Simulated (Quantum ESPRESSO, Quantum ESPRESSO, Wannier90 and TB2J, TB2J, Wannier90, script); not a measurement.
# TB2J couplings of NiS against self-consistent energies

How well do couplings taken about one state of NiS predict the energy of another order?

Method: PBE with U = 6 eV on Ni, plane waves, collinear spins, in Quantum ESPRESSO, Wannier90 and TB2J.

## 1. The starting structure

Symmetry: P6_3mc, No. 186, hexagonal system. Conventional cell: a = 3.446 Å, b = 3.446 Å, c = 5.405 Å, α = 90.00°, β = 90.00°, γ = 120.00°. Nearest to Ni lie 6 S at 2.33 to 2.48 Å. Nearest to S lie 6 Ni at 2.33 to 2.48 Å. Farther neighbours and most contacts between anions are not listed.

Structure file:

```cif
data_structure
_symmetry_space_group_name_H-M 'P 1'
_symmetry_Int_Tables_number 1
_cell_length_a 3.4456
_cell_length_b 3.4456
_cell_length_c 5.4050
_cell_angle_alpha 90.000
_cell_angle_beta 90.000
_cell_angle_gamma 120.000
_cell_volume 55.57
loop_
_atom_site_label
_atom_site_type_symbol
_atom_site_fract_x
_atom_site_fract_y
_atom_site_fract_z
_atom_site_occupancy
Ni1 Ni 0.00000 0.00000 0.00000 1
Ni2 Ni 0.00000 0.00000 0.50000 1
S3 S 0.33333 0.66667 0.27500 1
S4 S 0.66667 0.33333 0.77500 1
```

The cell is taken from the Crystallography Open Database. 

## 2. Collinear state

Isotropic couplings come from the two spin channels of a collinear state, so this run has no spin–orbit coupling. It also sets the energy scale for the windows.

Starting order: parallel moments.

Contents of scf.in:

```
&control
  calculation = 'scf', prefix = 'w', outdir = './tmp', pseudo_dir = './pseudo'
/
&system
  ibrav = 0, nat = 4, ntyp = 2
  ecutwfc = 83
  occupations = 'smearing', smearing = 'fd', degauss = 0.003675
  nbnd = 31
  nspin = 2
  starting_magnetization(1) = 0.167
/
&electrons
  conv_thr = 1e-09, mixing_beta = 0.2, mixing_mode = 'TF', electron_maxstep = 100
/
CELL_PARAMETERS angstrom
 3.44560000 0.00000000 0.00000000
 -1.72280000 2.98397713 0.00000000
 0.00000000 0.00000000 5.40500000
ATOMIC_SPECIES
 Ni 1.0 Ni.upf
 S 1.0 S.upf
ATOMIC_POSITIONS crystal
 Ni 0.00000000 0.00000000 0.00000000
 Ni 0.00000000 0.00000000 0.50000000
 S 0.33333333 0.66666667 0.27500000
 S 0.66666667 0.33333333 0.77500000
K_POINTS automatic
 7 7 4 0 0 0
HUBBARD ortho-atomic
 U Ni-3d 6.0
```

Launch:

```sh
> OMP_NUM_THREADS=1 mpirun -n 4 pw.x -nk 4 -in scf.in > scf.out
```

Numbers of over 12 decimals in the logs are rounded to 6 here.

The program printed:

```text
[excerpt: banner, timings and solver notes left out]
Program PWSCF v.7.5 starts
     bravais-lattice index     =            0
     lattice parameter (alat)  =       6.5112  a.u.
     unit-cell volume          =     375.0185 (a.u.)^3
     number of atoms/cell      =            4
     number of atomic types    =            2
     number of electrons       =        48.00
     number of Kohn-Sham states=           31
     kinetic-energy cutoff     =      83.0000  Ry
     charge density cutoff     =     332.0000  Ry
     scf convergence threshold =      1.0E-09
     mixing beta               =       0.2000
     number of iterations used =            8  TF        mixing
     Exchange-correlation= PBE
                           (   1   4   3   4   0   0   0)
     Hubbard projectors: ortho-atomic
     Hubbard parameters of DFT+U (Dudarev formulation) in eV:
     U(Ni-3d) =  6.0000
     Internal variables: lda_plus_u =T, lda_plus_u_kind = 0
     Internal variables: orbital_resolved =F, hub_pot_fix =F, apply_U = F
     celldm(1)=   6.511240  celldm(2)=   0.000000  celldm(3)=   0.000000
     celldm(4)=   0.000000  celldm(5)=   0.000000  celldm(6)=   0.000000
     crystal axes: (cart. coord. in units of alat)
               a(1) = (   1.000000   0.000000   0.000000 )
               a(2) = (  -0.500000   0.866025   0.000000 )
               a(3) = (   0.000000   0.000000   1.568667 )
     reciprocal axes: (cart. coord. in units 2 pi/alat)
               b(1) = (  1.000000  0.577350 -0.000000 )
               b(2) = (  0.000000  1.154701  0.000000 )
               b(3) = (  0.000000 -0.000000  0.637484 )
     PseudoPot. # 1 for Ni read from file:
     ./pseudo/Ni.upf
     Pseudo is Norm-conserving + core correction, Zval = 18.0
     Generated using ONCVPSP code by D. R. Hamann
     PseudoPot. # 2 for S  read from file:
     ./pseudo/S.upf
     Pseudo is Norm-conserving + core correction, Zval =  6.0
     Generated using ONCVPSP code by D. R. Hamann
     atomic species   valence    mass     pseudopotential
     Ni               18.00     1.00000     Ni( 1.00)
     S                 6.00     1.00000     S ( 1.00)
     Starting magnetic structure
     atomic species   magnetization
     Ni              0.167
     S               0.000
     12 Sym. Ops. (no inversion) found ( 6 have fractional translation)
[... cut ...]
     0.1109   0.1109   5.6256   5.6256   6.9093   6.9093   7.4925   7.4925
     8.1789   8.1789   9.4020   9.4020   9.9448   9.9448  13.4374  13.4374
    14.9435  14.9435  17.1420  17.1420  19.8217  19.8217  21.1417
          k = 0.2857 0.4949 0.0000 (  4792 PWs)   bands (ev):
   -90.9410 -90.9373 -51.2605 -51.2414 -51.2408 -51.2370 -51.2364 -51.2137
    -0.0638   0.3616   5.4004   6.1653   6.6018   7.3007   7.3255   7.8342
     8.0643   8.6468   9.0630   9.1508   9.5525   9.8325  13.1987  13.8879
    14.0239  14.0262  15.5340  20.1845  21.0476  21.1308  21.9270
          k = 0.2857 0.4949 0.1594 (  4789 PWs)   bands (ev):
   -90.9402 -90.9376 -51.2540 -51.2407 -51.2400 -51.2376 -51.2370 -51.2206
     0.0091   0.3127   5.6579   6.0238   6.4095   7.3698   7.3928   7.6492
     7.9137   8.3311   9.0918   9.2657   9.6528   9.8880  13.2023  13.4790
    14.2800  14.8202  16.7115  19.1208  20.1519  20.3398  21.5653
          k = 0.2857 0.4949-0.3187 (  4804 PWs)   bands (ev):
   -90.9387 -90.9387 -51.2392 -51.2392 -51.2386 -51.2386 -51.2377 -51.2377
     0.1729   0.1729   5.9364   5.9364   6.6687   6.6687   7.4363   7.4363
     8.1049   8.1049   9.1487   9.1487   9.8941   9.8941  13.2617  13.2617
    15.1432  15.1432  18.1972  18.1972  19.3748  19.3748  21.5979
     the Fermi energy is    12.8280 ev
!    total energy              =    -715.05116734 Ry
     estimated scf accuracy    <          2.0E-10 Ry
     smearing contrib. (-TS)   =      -0.00036704 Ry
     internal energy E=F+TS    =    -715.05080031 Ry
     The total energy is F=E-TS. E is the sum of the following terms:
     one-electron contribution =    -462.26046110 Ry
     hartree contribution      =     254.73559298 Ry
     xc contribution           =     -98.69593623 Ry
     ewald contribution        =    -409.02215432 Ry
     Hubbard energy            =       0.19215835 Ry
     total magnetization       =     3.97 Bohr mag/cell
     absolute magnetization    =     3.98 Bohr mag/cell
     convergence has been achieved in  34 iterations
     XML data file, charge density, pseudopotentials, collected wavefunctions
     Called by init_run:
     Called by electrons:
     Called by c_bands:
     Called by *egterg:
     Called by h_psi:
                                        0.00s GPU  (    1210 calls)
     General routines
     Parallel routines
     Hubbard U routines
=------------------------------------------------------------------------------=
   JOB DONE.
=------------------------------------------------------------------------------=
=------------------------------------------------------------------------------=
   JOB DONE.
=------------------------------------------------------------------------------=
```

It took 99 s on 4 MPI ranks of Arm Neoverse V1, shared host.

Numbers from this step:

| Quantity | Value |
| --- | --- |
| Fermi energy | 12.83 eV |
| magnetization | 3.97 μB |
| absolute magnetization | 3.98 μB |

Spin moment in the sphere by atom:

```csv
atom,spin moment in the sphere (μB)
Ni1,1.56
Ni2,1.56
S3,0.28
S4,0.28
```

The run ends ferromagnetic, in the typed pattern.

## 3. States on the Wannier mesh

This interface needs every point of a uniform mesh, without symmetry, and many empty states for the outer window.

Contents of nscf.in:

```
&control
  calculation = 'nscf', prefix = 'w', outdir = './tmp', pseudo_dir = './pseudo', verbosity = 'low'
/
&system
  ibrav = 0, nat = 4, ntyp = 2
  ecutwfc = 83
  occupations = 'smearing', smearing = 'fd', degauss = 0.003675
  nbnd = 40
  nspin = 2
  starting_magnetization(1) = 0.167
  nosym = .true., noinv = .true.
/
&electrons
  conv_thr = 1e-09, mixing_beta = 0.2, mixing_mode = 'TF', electron_maxstep = 100, diago_full_acc = .true.
/
CELL_PARAMETERS angstrom
 3.44560000 0.00000000 0.00000000
 -1.72280000 2.98397713 0.00000000
 0.00000000 0.00000000 5.40500000
ATOMIC_SPECIES
 Ni 1.0 Ni.upf
 S 1.0 S.upf
ATOMIC_POSITIONS crystal
 Ni 0.00000000 0.00000000 0.00000000
 Ni 0.00000000 0.00000000 0.50000000
 S 0.33333333 0.66666667 0.27500000
 S 0.66666667 0.33333333 0.77500000
K_POINTS crystal
75
 0.0000000000 0.0000000000 0.0000000000 0.01333333
 0.0000000000 0.0000000000 0.3333333333 0.01333333
 0.0000000000 0.0000000000 0.6666666667 0.01333333
 ... (the rest of the uniform mesh)
HUBBARD ortho-atomic
 U Ni-3d 6.0
```

Launch:

```sh
> OMP_NUM_THREADS=1 mpirun -n 4 pw.x -nk 4 -in nscf.in > nscf.out
```

The program printed:

```text
[excerpt: banner, timings and solver notes left out]
[banner, memory and clock lines left out]
     bravais-lattice index     =            0
     lattice parameter (alat)  =       6.5112  a.u.
     unit-cell volume          =     375.0185 (a.u.)^3
     number of atoms/cell      =            4
     number of atomic types    =            2
     number of electrons       =        48.00
     number of Kohn-Sham states=           40
     kinetic-energy cutoff     =      83.0000  Ry
     charge density cutoff     =     332.0000  Ry
[...]
0.000  0.351  0.000 -0.000  0.734
     Number of occupied Hubbard levels =   16.8766
     Atomic wfc used for Hubbard projectors are orthogonalized
     Starting wfcs are   28 randomized atomic wfcs +   12 random wfcs
     Band Structure Calculation
     End of band structure calculation
     Number of k-points >= 100: set verbosity='high' to print the bands.
     the Fermi energy is    12.8391 ev
     (compare with:    12.8280 eV, computed in scf)
     XML data file, pseudopotentials, collected wavefunctions
                                        0.00s GPU  (    1794 calls)
     Hubbard U routines
     Hubbard U routines
```

It took 1.9 min on 4 MPI ranks; 7.8 min of CPU time.

## 4. The interface to Wannier90, spin up

Overlaps and projections are written for Wannier90; the same call with spin_component = 'down' serves the other channel.

Contents of pw2wan.in:

```
&inputpp
  outdir = './tmp', prefix = 'w', seedname = 'w_up'
  write_mmn = .true., write_amn = .true., spin_component = 'up'
/
```

Launch:

```sh
> OMP_NUM_THREADS=1 mpirun -n 4 pw2wannier90.x -in pw2wan.in > pw2wannier90_up.out
```

The program printed:

```text
[excerpt: banner, timings and solver notes left out]
[banner, memory and clock lines left out]
     Reading nscf_save data
     ./tmp/w.save/
     IMPORTANT: XC functional enforced from input :
     Exchange-correlation= PBE
                           (   1   4   3   4   0   0   0)
     Any further DFT definition will be discarded
     Please, verify this is what you really want
     Reading collected, re-writing distributed wavefunctions
      Spin CASE ( up )
  Wannier mode is: standalone
  -----------------
  *** Reading nnkp
  -----------------
[...]
[... cut ...]
    0.500005    0.288672    1.215717  1  2  1    1.000000
    0.500005    0.288672    1.215717  1  3  1    1.000000
  Reading data about k-point neighbours
  All neighbours are found
  Opening pp-files
  *** Compute  A projections
  Number of local k points =      150
  AMN calculated
  ---------------
  *** Compute  M
  ---------------
  Number of local k points =      150
  MMN calculated
  *** Orbital terms are not computed
  *** SHC terms are not computed
  ----------------
  *** Write bands
  ----------------
  *** Plot info is not printed
  *** Parity info is not printed
  ------------
  *** Stop pp
  ------------
     Internal routines:
     Internal routines:
```

Wall time 24 s (4 MPI ranks); 97 s of CPU time.

## 5. Wannier90, spin up

The subspace is chosen for smoothness across the zone with the frozen states kept; with no localisation steps the functions are the projections of the trial orbitals on that subspace.

Contents of w_up.win:

```
num_wann = 20
num_bands = 32
exclude_bands = 1-8
dis_win_max = 26.44
dis_froz_max = 15.83
dis_num_iter = 200
dis_conv_tol = 1e-7
dis_mix_ratio = 0.8
num_iter = 0
conv_tol = 1e-6
conv_window = 4
num_print_cycles = 50
guiding_centres = true
write_hr = true
write_xyz = true
begin projections
f=0.000000,0.000000,0.000000:s;d
f=0.000000,0.000000,0.500000:s;d
f=0.333333,0.666667,0.275000:s;p
f=0.666667,0.333333,0.775000:s;p
end projections
begin unit_cell_cart
ang
 3.44560000 0.00000000 0.00000000
 -1.72280000 2.98397713 0.00000000
 0.00000000 0.00000000 5.40500000
end unit_cell_cart
begin atoms_frac
Ni 0.00000000 0.00000000 0.00000000
Ni 0.00000000 0.00000000 0.50000000
S 0.33333333 0.66666667 0.27500000
S 0.66666667 0.33333333 0.77500000
end atoms_frac
mp_grid = 5 5 3
begin kpoints
 0.0000000000 0.0000000000 0.0000000000
 0.0000000000 0.0000000000 0.3333333333
 0.0000000000 0.0000000000 0.6666666667
 ... (the rest of the uniform mesh)
end kpoints
```

Launch:

```sh
> OMP_NUM_THREADS=1 mpirun -n 4 wannier90.x w_up > wannier90_up.out
```

The program printed:

```text
[excerpt: banners, tables of k-points and intermediate centres left out]
                                    SYSTEM
                                    ------
                              Lattice Vectors (Ang)
                    a_1     3.445600   0.000000   0.000000
                    a_2    -1.722800   2.983977   0.000000
                    a_3     0.000000   0.000000   5.405000
                   Unit Cell Volume:      55.57200  (Ang^3)
                        Reciprocal-Space Vectors (Ang^-1)
                    b_1     1.823539   1.052821  -0.000000
[...]
 All done: wannier90 exiting
```

Numbers from this step:

```
gauge-invariant spread : 17.63 Å²
diagonal spread        : 0.09813 Å²
off-diagonal spread    : 7.337 Å²
total spread           : 25.07 Å²
```

Interpolated by postw90 (geninterp) along a path through the zone, the model misses the run's bands near the Fermi energy by 16 meV r.m.s. (69 meV at most).

## 6. Wannier90, spin down

w_dn.win is the same file as w_up.win; the overlaps are those of the other spin channel.

Launch:

```sh
> OMP_NUM_THREADS=1 mpirun -n 4 wannier90.x w_dn > wannier90_dn.out
```

The program printed:

```text
[excerpt: banners, tables of k-points and intermediate centres left out]
                                    SYSTEM
                                    ------
                              Lattice Vectors (Ang)
                    a_1     3.445600   0.000000   0.000000
                    a_2    -1.722800   2.983977   0.000000
                    a_3     0.000000   0.000000   5.405000
                   Unit Cell Volume:      55.57200  (Ang^3)
                        Reciprocal-Space Vectors (Ang^-1)
                    b_1     1.823539   1.052821  -0.000000
[...]
 All done: wannier90 exiting
```

Wannier90's subspace iteration was stopped at its cap, which is common practice; the check of the interpolation is the first test of the model.

Read from the output:

```
gauge-invariant spread : 17.49 Å²
diagonal spread        : 0.2981 Å²
off-diagonal spread    : 9.489 Å²
total spread           : 27.28 Å²
```

Interpolated by postw90 (geninterp) along a path through the zone, the model misses the run's bands near the Fermi energy by 39 meV r.m.s. (209 meV at most).

## 7. Couplings by TB2J, mesh 9×9×5

TB2J builds Green's functions from the two spin models and rotates the on-site exchange splitting of each magnetic atom.

Launch:

```sh
> OMP_NUM_THREADS=1 wann2J.py --posfile POSCAR --efermi 12.8280 --kmesh 9 9 5 --elements Ni --prefix_up w_up --prefix_down w_dn --emin -16.6 --nz 60 --rcut 8 --np 1 --output_path TB2J_results > tb2j.out
```

The program printed:

```text
TB2J version 0.9.22
Copyright (C) 2018-2026  TB2J group.
This software is distributed with the 2-Clause BSD License, without any warranty. For more details, see the LICENSE file delivered with this software.
Reading atomic structure from file ./POSCAR.
Reading Wannier90 hamiltonian: spin up.
Reading Wannier90 hamiltonian: spin down.
Starting to calculate exchange.
Using CPU for calculation.
starting to prepare eigenvalues and eigenvectors for 405 k-points...
Finished preparing eigenvalues and eigenvectors.
starting to prepare eigenvalues and eigenvectors for 405 k-points...
Finished preparing eigenvalues and eigenvectors.
A gap is found at -15.940470, set emin to it.
Green's function Calculation started.
All calculation finished. The results are in TB2J_results directory.
```

The first shells (meV; mean, least and largest); the sums below use all pairs:

```csv
pair,distance (Å),pairs,mean,least,largest
Ni-Ni,2.703,4,-11.3,-11.3,-11.3
Ni-Ni,3.446,12,0.755,0.669,0.830
Ni-Ni,4.379,24,-4.49,-4.59,-4.37
Ni-Ni,5.405,4,1.82,1.79,1.84
Ni-Ni,5.968,12,0.0594,0.0536,0.0642
Ni-Ni,6.410,24,0.601,0.561,0.636
Ni-Ni,6.551,24,-0.0696,-0.0954,-0.0374
Ni-Ni,6.891,12,-0.208,-0.241,-0.178
```

A run on the coarser mesh 5×5×3 gave -15.1 meV for the first shell, so the couplings aren't converged in the mesh.

[end of part 1 of 2]

[Logs and program files are shortened in this print: banners, set-up blocks, solver, clock and traceback lines can be left out without a mark of their own.]

[Logs are printed without paths, hosts, clocks, repeated set-up lines and the standing remarks that a program may print on its own settings, such as how far it seeks lower states.]

[Hosts, paths, dates, database ids (printed as entryN), source tags and the programs' standing remarks are cut or masked in the printed files.]

[Where a cell is said to come from a database of computed structures, the database is the Materials Project.]

[Lattice constants of own cells that a recipe calls measured were typed without a cited source.]
